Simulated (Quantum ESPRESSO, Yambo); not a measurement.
Two runs on SnO2 (Cassiterite).

```
Sn O
1.0
     4.73800    0.00000    0.00000
     0.00000    4.73800    0.00000
     0.00000    0.00000    3.18650
Sn O
2 4
Direct
  0.00000 0.00000 0.00000
  0.50000 0.50000 0.50000
  0.30710 0.30710 0.00000
  0.19290 0.80710 0.50000
  0.69290 0.69290 0.00000
  0.80710 0.19290 0.50000
```

The cell and positions come from the Crystallography Open Database and are kept as given unless a step says otherwise.

The first (Yambo, G0W0 on PBE, norm-conserving files, 4×4×4 mesh, 121 bands, screening to 122.5 eV, Godby-Needs plasmon pole) moved the gap on the mesh from 1.29 eV to 2.73 eV.

Question: What gap does the second give (Yambo, one-shot COHSEX on PBE, norm-conserving files, 4×4×4 mesh, 121 bands, screening to 122.5 eV, static)?

3.70 eV, that is +0.97 eV from the first. The static limit lacks the factor Z and usually overshoots.

In the one-shot COHSEX run levels were corrected at 1 k point alone, so a gap called «on the mesh» is the least over those, and an edge elsewhere would be missed.

The 4×4×4 mesh is coarse for this cell, which bears on the long-range parts of exchange and screening.

Wall times in the study that this comes from, which may hold more runs than are used here (PBE, SnO2, 6 atoms, cutoff 84 Ry), all on 4 MPI ranks of Arm Neoverse V1, shared host:

| program | run | k-mesh | bands | wall time |
| --- | --- | --- | --- | --- |
| Quantum ESPRESSO's pw.x | SCF | 4×4×6 | – | 36 s |
| Quantum ESPRESSO's pw.x | states at fixed density | 4×4×4 | 247 | 1.8 min |

Each time is that of one step. Some steps read the files of earlier runs, which need not all be listed here.

[Paths, hosts, dates, memory and timing lines, banners, echoed tables and standing remarks are left out of the program output.]

[Logs are printed without paths, hosts, clocks, repeated set-up lines and the standing remarks that a program may print on its own settings, such as how far it seeks lower states.]

[Runs of the session that timed out or met a known fault of the program may be left out.]

[Hosts, paths, dates, database ids (printed as entryN), source tags and the programs' standing remarks are cut or masked in the printed files.]

[This study's Quantum ESPRESSO runs used version 7.5.]
